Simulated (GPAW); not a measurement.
Two runs on SrTe (Fm-3m).

```cif
data_structure
_symmetry_space_group_name_H-M 'P 1'
_symmetry_Int_Tables_number 1
_cell_length_a 4.7459
_cell_length_b 4.7459
_cell_length_c 4.7459
_cell_angle_alpha 60.000
_cell_angle_beta 60.000
_cell_angle_gamma 60.000
_cell_volume 75.58
loop_
_atom_site_label
_atom_site_type_symbol
_atom_site_fract_x
_atom_site_fract_y
_atom_site_fract_z
_atom_site_occupancy
Sr1 Sr 0.00000 0.00000 0.00000 1
Te2 Te 0.50000 0.50000 0.50000 1
```

The cell and positions are those that the Materials Project relaxed with its own functionals (PBE, PBE+U or r2SCAN), kept fixed. Spin-orbit coupling is left out unless a run names it.

The first (GPAW, G0W0 on PBE, PAW, 4×4×4 mesh, 161 bands, screening to 96 eV, Godby-Needs plasmon pole) moved the gap on the mesh from 1.79 eV to 2.88 eV.

Question: What gap does the second give (GPAW, G0W0 on PBE, PAW, 4×4×4 mesh, 161 bands, screening to 96 eV, full frequency, Hilbert transform)?

2.87 eV, that is −0.01 eV from the first. These two treatments agree here; that need not hold for other pole counts or grids.

These stock PAW sets were not made for GW; the filled d or f shell of Te lies in the frozen core, which bears on start and correction.

In the G0W0 run levels were corrected at 2 k points alone, so a gap called «on the mesh» is the least over those, and an edge elsewhere would be missed.

Wall times in the study that this comes from, which may hold more runs than are used here (GPAW, PBE, SrTe, 2 atoms, cutoff 450 eV), all on 4 MPI ranks of Arm Neoverse V1, shared host:

| run | k-mesh | bands | screening cutoff | frequencies | wall time |
| --- | --- | --- | --- | --- | --- |
| SCF | 6×6×6 | – | – | – | 5.4 s |
| states at fixed density | 4×4×4 | 357 | – | – | 14 s |
| G0W0 | 4×4×4 | 161 | 96 eV | plasmon pole | 42 s |
| G0W0 | 4×4×4 | 161 | 96 eV | full frequency | 88 s |

Each time is that of one step. Some steps read the files of earlier runs, which need not all be listed here.

[Paths, hosts, dates, memory and timing lines, banners, echoed tables and standing remarks are left out of the program output.]

[Logs are printed without paths, hosts, clocks, repeated set-up lines and the standing remarks that a program may print on its own settings, such as how far it seeks lower states.]

[Runs of the session that timed out or met a known fault of the program may be left out.]

[Hosts, paths, dates, database ids (printed as entryN), source tags and the programs' standing remarks are cut or masked in the printed files.]
